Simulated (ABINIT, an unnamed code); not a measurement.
# BaZrO3 (Pm-3m): response to strain, field and displacements, part 2 of 4

How stiff is BaZrO3 (Pm-3m), and how do its ions respond?

ABINIT 10.8.3; DFT LDA, scalar-relativistic, plane waves, PseudoDojo norm-conserving pseudopotentials.

So far. Step 3 (Relaxation): The volume changes by -2.9 % in this run and stands -2.9 % from the first cell. The relaxed cell has a = 4.150 Å (conventional setting).

### 6. Zone-centre response

The derivative of the wavefunctions by k comes first, since the response to a field is built on it; then the field and the displacements that symmetry doesn't supply are solved at q = 0. Strain perturbations add the elastic tensor; with an inversion centre the piezoelectric one vanishes.

It reads the wavefunctions written in step 4.

dfpt_gamma.abi

```
ndtset 2

# common to the responses
getwfk_filepath "gso_WFK"
kptopt 2
nqpt 1
qpt 0.0 0.0 0.0
asr 0
chneut 0

# d/dk
rfelfd1 2
rfdir1 1 1 1
iscf1 -3
tolwfr1 1.0d-20

# displacements, field, strain
rfphon2 1
rfatpol2 1 5
rfdir2 1 1 1
rfelfd2 3
getddk2 1
rfstrs2 3
tolvrs2 1.0d-10
prtwf2 0

# basis, mesh and filling
ecut 44.0
ecutsm 3.0
ngkpt 6 6 6
nshiftk 1
shiftk 0.5 0.5 0.5
istwfk *1
occopt 1
nband 20
nstep 100
diemac 9.0
prtebands 0
prtgsr 0
useylm 1

# cell and atoms
acell 7.841826724 7.841826724 7.841826724
rprim 
    1.0 0.0 0.0
    0.0 1.0 0.0
    0.0 0.0 1.0
ntypat 3
znucl 56 40 8
natom 5
typat 1 2 3 3 3
xred 
    0.0 0.0 0.0
    0.5 0.5 0.5
    0.0 0.5 0.5
    0.5 0.0 0.5
    0.5 0.5 0.0
pp_dirpath "./pseudo"
pseudos "Ba.upf, Zr.upf, O.upf"
```

The run is started by

```sh
$ OMP_NUM_THREADS=1 mpirun -n 16 abinit dfpt_gamma.abi > dfpt_gamma.log
```

Numbers of over 12 decimals in the logs are rounded to 6 here.

dfpt_gamma.abo, the main output file:

```text
[banners, grids, parts of the stress and lines that vanish by symmetry left out]
- input  file    -> dfpt_gamma.abi
- output file    -> dfpt_gamma.abo
- root for input  files -> dfpt_gammai
[...]
DATASET    1 : space group Pm -3 m (#221); Bravais cP (primitive cubic)
[...]
nfft =      110592          nkpt =         108
[...]
DATASET    2 : space group Pm -3 m (#221); Bravais cP (primitive cubic)
[...]
nfft =      110592          nkpt =         108
[...]
== DATASET  1 ==================================================================
[...]
cutoff_energies: {ecut:  44.0, pawecutdg:  -1.0, }
[...]
-  8.00000   6.00000  201201                  znucl, zion, pspdat
[...]
Perturbation : derivative vs k along direction   1
[...]
-ETOT  1  -26.493773081213     -2.649E+01 2.908E-01 0.000E+00
 ETOT  2  -26.664487106555     -1.707E-01 6.551E-03 0.000E+00
 ETOT  3  -26.670073476936     -5.586E-03 3.495E-04 0.000E+00
 ETOT  4  -26.670349459443     -2.760E-04 2.066E-05 0.000E+00
 ETOT  5  -26.670366176587     -1.672E-05 2.224E-06 0.000E+00
[...]
At SCF step   20   max residual=  9.99E-21 < tolwfr=  1.00E-20 =>converged.
[...]
Perturbation : derivative vs k along direction   2
[...]
-ETOT  1  -26.492717967599     -2.649E+01 2.908E-01 0.000E+00
[...]
At SCF step   20   max residual=  9.99E-21 < tolwfr=  1.00E-20 =>converged.
[...]
Perturbation : derivative vs k along direction   3
[...]
-ETOT  1  -26.493773129031     -2.649E+01 2.908E-01 0.000E+00
[...]
At SCF step   20   max residual=  9.99E-21 < tolwfr=  1.00E-20 =>converged.
[...]
1        1       0.7881986120    0.0000000000
     1        2       0.0000000000    0.0000000000
     1        3       0.0000000000    0.0000000000
     2        1       0.0000000000    0.0000000000
     2        2       0.7881986120   -0.0000000000
     2        3       0.0000000000    0.0000000000
     3        1       0.0000000000    0.0000000000
     3        2       0.0000000000    0.0000000000
     3        3       0.7881986120   -0.0000000000
[...]
== DATASET  2 ==================================================================
[...]
cutoff_energies: {ecut:  44.0, pawecutdg:  -1.0, }
[...]
Perturbation : displacement of atom   1   along direction   1
[...]
-ETOT  1   2.895506     -7.971E+02 1.814E+00 1.929E+03
[...]
At SCF step    9       vres2   =  6.93E-11 < tolvrs=  1.00E-10 =>converged.
[...]
Perturbation : displacement of atom   2   along direction   1
[...]
-ETOT  1   9.416767     -2.661E+03 1.218E+01 1.479E+03
[...]
At SCF step   13       vres2   =  1.58E-12 < tolvrs=  1.00E-10 =>converged.
[...]
Perturbation : displacement of atom   3   along direction   1
[...]
-ETOT  1   18.472949404847     -3.767E+03 3.939E+00 1.553E+04
[...]
At SCF step   12       vres2   =  5.43E-12 < tolvrs=  1.00E-10 =>converged.
[...]
Perturbation : displacement of atom   3   along direction   2
[...]
-ETOT  1   7.083251     -3.682E+03 1.404E+00 8.449E+03
[...]
At SCF step   12       vres2   =  3.83E-11 < tolvrs=  1.00E-10 =>converged.
[...]
Perturbation : homogeneous electric field along direction   1
[...]
-ETOT  1  -91.736354526633     -9.174E+01 1.082E+00 7.819E+03
[...]
-ETOT  1   32.855052271093     -9.849E+01 2.887E-01 6.236E+04
[...]
-ETOT  1   32.850111679061     -9.850E+01 2.887E-01 6.236E+04
[...]
-ETOT  1   32.855050853005     -9.849E+01 2.887E-01 6.236E+04
[...]
-ETOT  1   3.193542     -6.017E+01 7.792E-02 6.151E+03
[...]
-ETOT  1   3.194029     -6.017E+01 7.792E-02 6.151E+03
[...]
At SCF step   10       vres2   =  8.07E-11 < tolvrs=  1.00E-10 =>converged.
[...]
-ETOT  1   3.193542     -6.017E+01 7.792E-02 6.151E+03
[...]
ETOT  9   1.464283     -2.723E-10 8.271E-11 2.833E-10
 ETOT 10   1.464283     -1.828E-11 1.102E-11 6.143E-11
 At SCF step   10       vres2   =  6.14E-11 < tolvrs=  1.00E-10 =>converged.
[...]
Dielectric tensor, in cartesian coordinates,
[...]
1    7   1    7         4.8861563682        -0.0000000000
   1    7   2    7        -0.0000000000        -0.0000000000
   1    7   3    7        -0.0000000000        -0.0000000000
   2    7   1    7        -0.0000000000        -0.0000000000
   2    7   2    7         4.8861563682        -0.0000000000
   2    7   3    7        -0.0000000000        -0.0000000000
   3    7   1    7        -0.0000000000        -0.0000000000
   3    7   2    7        -0.0000000000        -0.0000000000
   3    7   3    7         4.8861563682        -0.0000000000
  Effective charges, in cartesian coordinates,
[...]
1    1   1    7         2.7353951961         0.0000000000
   2    1   1    7         0.0000000000         0.0000000000
   3    1   1    7         0.0000000000         0.0000000000
   1    2   1    7         6.1067838072         0.0000000000
   2    2   1    7         0.0000000000         0.0000000000
[...]
Effective charges, in cartesian coordinates,
[...]
Rigid-atom elastic tensor , in cartesian coordinates,
[...]
2    3   1    9        -0.0000000000         0.0000000000
   2    3   2    9        -0.0000000000         0.0000000000
   2    3   3    9        -0.0000000000         0.0000000000
   3    3   1    8         0.0000000000         0.0000000000
   3    3   2    8        -0.0000000000         0.0000000000
   3    3   3    8         0.0000000000         0.0000000000
[...]
Rigid-atom proper piezoelectric tensor, in cartesian coordinates,
[...]
3    7   2    9         0.0000000000         0.0000000000
   3    7   3    9         0.0000000000         0.0000000000
  Phonon wavevector (reduced coordinates) :  0.00000  0.00000  0.00000
 Phonon energies in Hartree :
[...]
Phonon frequencies in cm-1    :
-  4.912600E-01  4.912602E-01  4.912609E-01  9.801186E+01  9.801186E+01
-  9.801186E+01  1.740111E+02  1.740111E+02  1.740111E+02  1.956294E+02
-  1.956294E+02  1.956294E+02  5.245436E+02  5.245436E+02  5.245436E+02
  Phonon at Gamma, with non-analyticity in the
[...]
Phonon energies in Hartree :
[...]
Phonon frequencies in cm-1    :
-  4.912600E-01  4.912602E-01  4.949339E-01  9.801186E+01  9.801186E+01
[...]
Phonon at Gamma, with non-analyticity in the
[...]
Phonon energies in Hartree :
[...]
Phonon frequencies in cm-1    :
[...]
Phonon at Gamma, with non-analyticity in the
[...]
Phonon energies in Hartree :
[...]
Phonon frequencies in cm-1    :
[...]
-  1.377961E+02  1.740111E+02  1.740111E+02  1.740111E+02  1.956294E+02
-  1.956294E+02  3.661355E+02  5.245436E+02  5.245436E+02  7.135648E+02
[...]
fcart2     0.0000000000E+00  0.0000000000E+00  0.0000000000E+00
           strten2     0.0000000000E+00  0.0000000000E+00  0.0000000000E+00
================================================================================
```

Hardware: 16 MPI ranks of Arm Neoverse V1, shared host.

Read from the output:

```yaml
miss_of_the_charge_sum_rule: 0.008963 e
largest_acoustic_frequency_at_the_zone_centre_before_the_sum_rule: 0.49 cm⁻¹
highest_optical_zone_centre_mode_no_lo_to_term: 524.5 cm⁻¹
lowest_optical_zone_centre_mode: 98.01 cm⁻¹
mean_high_frequency_dielectric_constant: 4.886
largest_born_charge_in_size_third_of_the_trace: 6.107 e
```

Born charge (rows field, columns displacement), before the sum rule (e), principal values of the symmetric part by kind of site:

```tsv
atom	atoms with these values	low	middle	high	mean
Ba1	1	2.74	2.74	2.74	2.74
Zr2	1	6.11	6.11	6.11	6.11
O3	3	-4.79	-2.02	-2.02	-2.94
```

In full for O3:

```
-4.79  0.00  0.00
 0.00 -2.02  0.00
 0.00  0.00 -2.02
```

High-frequency dielectric tensor:

```
4.89 0.00 0.00
0.00 4.89 0.00
0.00 0.00 4.89
```

The acoustic modes at Γ come out as far as 0.5 cm⁻¹ from zero, where they should vanish, a small numerical error; the Born charges miss their sum rule by 0.0090 e, which is good.

### 7. Zone-centre analysis

anaddb reads the merged derivatives, imposes the acoustic sum rule and charge neutrality, and adds the LO-TO term along chosen directions. Relaxed-ion constants follow from the clamped ones, the internal strain and the force constants.

anaddb.abi

```
ddb_filepath "gamma_DDB"
output_file "anaddb.abo"
outdata_prefix "anaddb"
asr 1
chneut 1
enunit 2
eivec 1
nph1l 1
qph1l 0.0 0.0 0.0 1.0
dieflag 3
nph2l 3
qph2l 
    1.0 0.0 0.0 0.0
    0.0 0.0 1.0 0.0
    1.0 1.0 1.0 0.0
elaflag 3
instrflag 1
```

mrgddb.in

```
gamma_DDB
merged
2
dfpt_gammao_DS2_DDB
gso_DDB
```

The run is started by

```sh
$ mrgddb < mrgddb.in > mrgddb.log
$ OMP_NUM_THREADS=1 anaddb anaddb.abi > anaddb.log
```

anaddb.abo, the main output file:

```text
[banners, grids, parts of the stress and lines that vanish by symmetry left out]
-outvars_anaddb: echo values of input variables ----------------------

 Flags :
[...]
Dielectric Tensor and Effective Charges
[...]
Effective charge tensors after
[...]
Phonon wavevector (reduced coordinates) :  0.00000  0.00000  0.00000
 Phonon energies in Hartree :
[...]
Phonon energies in meV     :
-  0.000000E+00  0.000000E+00  0.000000E+00  1.215157E+01  1.215157E+01
-  1.215157E+01  2.157428E+01  2.157428E+01  2.157428E+01  2.425484E+01
-  2.425484E+01  2.425484E+01  6.503488E+01  6.503488E+01  6.503488E+01
 Phonon frequencies in cm-1    :
-  0.000000E+00  0.000000E+00  0.000000E+00  9.800903E+01  9.800903E+01
-  9.800903E+01  1.740083E+02  1.740083E+02  1.740083E+02  1.956285E+02
-  1.956285E+02  1.956285E+02  5.245417E+02  5.245417E+02  5.245417E+02
 Phonon frequencies in Thz     :
-  0.000000E+00  0.000000E+00  0.000000E+00  2.938237E+00  2.938237E+00
-  2.938237E+00  5.216639E+00  5.216639E+00  5.216639E+00  5.864794E+00
-  5.864794E+00  5.864794E+00  1.572536E+01  1.572536E+01  1.572536E+01
 Phonon energies in Kelvin  :
-  0.000000E+00  0.000000E+00  0.000000E+00  1.410131E+02  1.410131E+02
-  1.410131E+02  2.503592E+02  2.503592E+02  2.503592E+02  2.814657E+02
-  2.814657E+02  2.814657E+02  7.546984E+02  7.546984E+02  7.546984E+02
[...]
-  1  0.00000000E+00  0.00000000E+00 -1.40842608E-03
-     0.00000000E+00  0.00000000E+00  0.00000000E+00
-  2  0.00000000E+00  0.00000000E+00 -1.40842439E-03
-     0.00000000E+00  0.00000000E+00  0.00000000E+00
-  3  0.00000000E+00  0.00000000E+00 -1.40842329E-03
-     0.00000000E+00  0.00000000E+00  0.00000000E+00
-  4  0.00000000E+00  0.00000000E+00 -1.40842329E-03
-     0.00000000E+00  0.00000000E+00  0.00000000E+00
-  5  0.00000000E+00  0.00000000E+00 -1.40842376E-03
-     0.00000000E+00  0.00000000E+00  0.00000000E+00
[...]
-  1  0.00000000E+00 -1.40842608E-03  0.00000000E+00
-     0.00000000E+00  0.00000000E+00  0.00000000E+00
-  2  0.00000000E+00 -1.40842439E-03  0.00000000E+00
-     0.00000000E+00  0.00000000E+00  0.00000000E+00
-  3  0.00000000E+00 -1.40842329E-03  0.00000000E+00
-     0.00000000E+00  0.00000000E+00  0.00000000E+00
-  4  0.00000000E+00 -1.40842376E-03  0.00000000E+00
-     0.00000000E+00  0.00000000E+00  0.00000000E+00
-  5  0.00000000E+00 -1.40842329E-03  0.00000000E+00
-     0.00000000E+00  0.00000000E+00  0.00000000E+00
[...]
-  1  1.40842608E-03  0.00000000E+00  0.00000000E+00
-     0.00000000E+00  0.00000000E+00  0.00000000E+00
-  2  1.40842439E-03  0.00000000E+00  0.00000000E+00
-     0.00000000E+00  0.00000000E+00  0.00000000E+00
-  3  1.40842376E-03  0.00000000E+00  0.00000000E+00
-     0.00000000E+00  0.00000000E+00  0.00000000E+00
-  4  1.40842329E-03  0.00000000E+00  0.00000000E+00
-     0.00000000E+00  0.00000000E+00  0.00000000E+00
[...]
-  5  1.39251309E-03  0.00000000E+00  0.00000000E+00
-     0.00000000E+00  0.00000000E+00  0.00000000E+00
[...]
-     1          0.000000    -0.000000    -0.000004     0.000004
-     2          0.000000    -0.000004     0.000000     0.000004
[...]
-   1     Real    0.0000E+00  0.0000E+00  0.0000E+00  0.0000E+00  0.0000E+00  0.0000E+00  0.0000E+00
[...]
-   2     Real    0.0000E+00  0.0000E+00  0.0000E+00  0.0000E+00  0.0000E+00  0.0000E+00  0.0000E+00
[...]
-   3     Real    0.0000E+00  0.0000E+00  0.0000E+00  0.0000E+00  0.0000E+00  0.0000E+00  0.0000E+00
[...]
-   4     Real    0.0000E+00  1.4846E-13  2.9868E-04  0.0000E+00 -2.6169E-10  6.6589E-09  2.9868E-04
[...]
-   5     Real    0.0000E+00  2.9868E-04  1.4846E-13  1.6420E-09 -3.6608E-14 -6.6589E-09  2.9868E-04
[...]
-   6     Real    2.9868E-04  0.0000E+00  0.0000E+00 -1.6420E-09  2.6173E-10  0.0000E+00  2.9868E-04
[...]
-   7     Real    0.0000E+00  0.0000E+00  0.0000E+00  0.0000E+00  0.0000E+00  0.0000E+00  0.0000E+00
[...]
-   8     Real    0.0000E+00  0.0000E+00  0.0000E+00  0.0000E+00  0.0000E+00  0.0000E+00  0.0000E+00
[...]
-   9     Real    0.0000E+00  0.0000E+00  0.0000E+00  0.0000E+00  0.0000E+00  0.0000E+00  0.0000E+00
[...]
-  10     Real    0.0000E+00  5.0838E-14  4.9896E-04  1.5722E-14  1.5576E-09  5.0365E-09  4.9896E-04
[...]
-  11     Real    0.0000E+00  4.9896E-04  5.0838E-14 -1.8252E-09  1.8424E-14 -5.0365E-09  4.9896E-04
[...]
-  12     Real    4.9896E-04  0.0000E+00  0.0000E+00  1.8252E-09 -1.5576E-09  0.0000E+00  4.9896E-04
[...]
-  13     Real    0.0000E+00  0.0000E+00  5.2362E-04  0.0000E+00  0.0000E+00  0.0000E+00  5.2362E-04
[...]
-  14     Real    0.0000E+00  5.2362E-04  0.0000E+00 -1.3104E-09  0.0000E+00  0.0000E+00  5.2362E-04
[...]
-  15     Real    5.2362E-04  0.0000E+00  0.0000E+00  1.3104E-09  0.0000E+00  0.0000E+00  5.2362E-04
[...]
Phonon at Gamma, with non-analyticity in the
[...]
Phonon energies in Hartree :
[...]
Phonon energies in meV     :
[...]
Phonon frequencies in cm-1    :
[...]
Phonon frequencies in Thz     :
[...]
Phonon energies in Kelvin  :
[...]
-  1.982832E+02  2.503592E+02  2.503592E+02  2.503592E+02  2.814657E+02
-  2.814657E+02  5.268922E+02  7.546984E+02  7.546984E+02  1.026836E+03
[...]
-  1  0.00000000E+00  0.00000000E+00 -1.40842608E-03
-     0.00000000E+00  0.00000000E+00  0.00000000E+00
-  2  0.00000000E+00  0.00000000E+00 -1.40842439E-03
-     0.00000000E+00  0.00000000E+00  0.00000000E+00
-  3  0.00000000E+00  0.00000000E+00 -1.40842329E-03
-     0.00000000E+00  0.00000000E+00  0.00000000E+00
-  4  0.00000000E+00  0.00000000E+00 -1.40842329E-03
-     0.00000000E+00  0.00000000E+00  0.00000000E+00
-  5  0.00000000E+00  0.00000000E+00 -1.40842376E-03
-     0.00000000E+00  0.00000000E+00  0.00000000E+00
[...]
Phonon at Gamma, with non-analyticity in the
[...]
Phonon energies in Hartree :
[...]
Phonon energies in meV     :
-  0.000000E+00  0.000000E+00  0.000000E+00  1.215157E+01  1.215157E+01
-  1.708672E+01  2.157428E+01  2.157428E+01  2.157428E+01  2.425484E+01
-  2.425484E+01  4.540406E+01  6.503488E+01  6.503488E+01  8.848588E+01
 Phonon frequencies in cm-1    :
-  0.000000E+00  0.000000E+00  0.000000E+00  9.800903E+01  9.800903E+01
[...]
Phonon frequencies in Thz     :
[...]
Phonon energies in Kelvin  :
[...]
Phonon at Gamma, with non-analyticity in the
[...]
Phonon energies in Hartree :
[...]
Phonon energies in meV     :
[...]
Phonon frequencies in cm-1    :
[...]
Phonon frequencies in Thz     :
[...]
Phonon energies in Kelvin  :
[...]
-  1.982832E+02  2.503592E+02  2.503592E+02  2.503592E+02  2.814657E+02
-  2.814657E+02  5.268922E+02  7.546984E+02  7.546984E+02  1.026836E+03
[...]
-  4  1.11882805E-03  2.86701627E-03 -3.84159367E-04
-     0.00000000E+00  0.00000000E+00  0.00000000E+00
-  5  1.11882805E-03 -7.34668687E-04  1.49916714E-03
-     0.00000000E+00  0.00000000E+00  0.00000000E+00
[...]
Direction                     Dielectric constant
[...]
Elastic Tensor (clamped ion) (unit:10^2GP):
[...]
Elastic Tensor (relaxed ion) (unit:10^2GP):
[...]
0.0000000  -0.0000000   0.0000000  -0.0000000   1.1193573   0.0000000
   0.0000000   0.0000000  -0.0000000  -0.0000000   0.0000000   1.1193574
-
```

Hardware: 1 thread.

Numbers from this step:

```yaml
mean_static_dielectric_constant: 62.67
highest_mode_moved_by_the_lo_to_term: 713.7 cm⁻¹
```

No LO-TO term; unit eigenvectors of the mass-weighted matrix, from anaddb's displacements. The modes at Γ (shares of kinetic energy by element, %):

```tsv
mode	frequency (cm⁻¹)	symmetry	Ba %	Zr %	O %
1	0.0	acoustic	50	33	17
2	0.0	acoustic	50	33	17
3	0.0	acoustic	50	33	17
4	98.0	T1u	42	9	49
5	98.0	T1u	42	9	49
6	98.0	T1u	42	9	49
7	174.0	T2u	0	0	100
8	174.0	T2u	0	0	100
9	174.0	T2u	0	0	100
10	195.6	T1u	8	55	37
11	195.6	T1u	8	55	37
12	195.6	T1u	8	55	37
13	524.5	T1u	0	2	97
14	524.5	T1u	0	2	97
15	524.5	T1u	0	2	97
```

Displacements in mode 5 (98.0 cm⁻¹), the largest set to 1:
```
Ba1  0.00  0.49  0.00
Zr2  0.00 -0.28  0.00
O3   0.00 -1.00  0.00
O4   0.00 -0.59  0.00
O5   0.00 -1.00  0.00
```

Displacements in mode 11 (195.6 cm⁻¹), the largest set to 1:
```
Ba1  0.00 -0.23  0.00
Zr2  0.00  0.74  0.00
O3   0.00 -1.00  0.00
O4   0.00 -0.23  0.00
O5   0.00 -1.00  0.00
```

Trace of the oscillator strength, degenerate modes summed. Lines of the infrared spectrum (strongest = 100):

```tsv
position (cm⁻¹)	lines merged	IR intensity, relative
98	3	57
174	3	0.0
196	3	95
524	3	100
```

Static dielectric tensor (ions relaxed, fixed cell):

```
62.67  0.00  0.00
 0.00 62.67  0.00
 0.00  0.00 62.67
```

C, clamped ions (GPa):

```
350.3  87.3  87.3   0.0   0.0   0.0
 87.3 350.3  87.3   0.0   0.0   0.0
 87.3  87.3 350.3   0.0   0.0   0.0
  0.0   0.0   0.0  89.3   0.0   0.0
  0.0   0.0   0.0   0.0  89.3   0.0
  0.0   0.0   0.0   0.0   0.0  89.3
```

C, relaxed ions (GPa):

```
350.3  87.3  87.3   0.0   0.0   0.0
 87.3 350.3  87.3   0.0   0.0   0.0
 87.3  87.3 350.3   0.0   0.0   0.0
  0.0   0.0   0.0  89.3   0.0   0.0
  0.0   0.0   0.0   0.0  89.3   0.0
  0.0   0.0   0.0   0.0   0.0  89.3
```

The rule moves no optical mode by more than 0.1 cm⁻¹.

[end of part 2 of 4]

[Host names and launcher messages were left out of these logs when they were recorded.]

[Logs are printed without paths, hosts, clocks, repeated set-up lines and the standing remarks that a program may print on its own settings, such as how far it seeks lower states.]

[Hosts, paths, dates, database ids (printed as entryN), source tags and the programs' standing remarks are cut or masked in the printed files.]
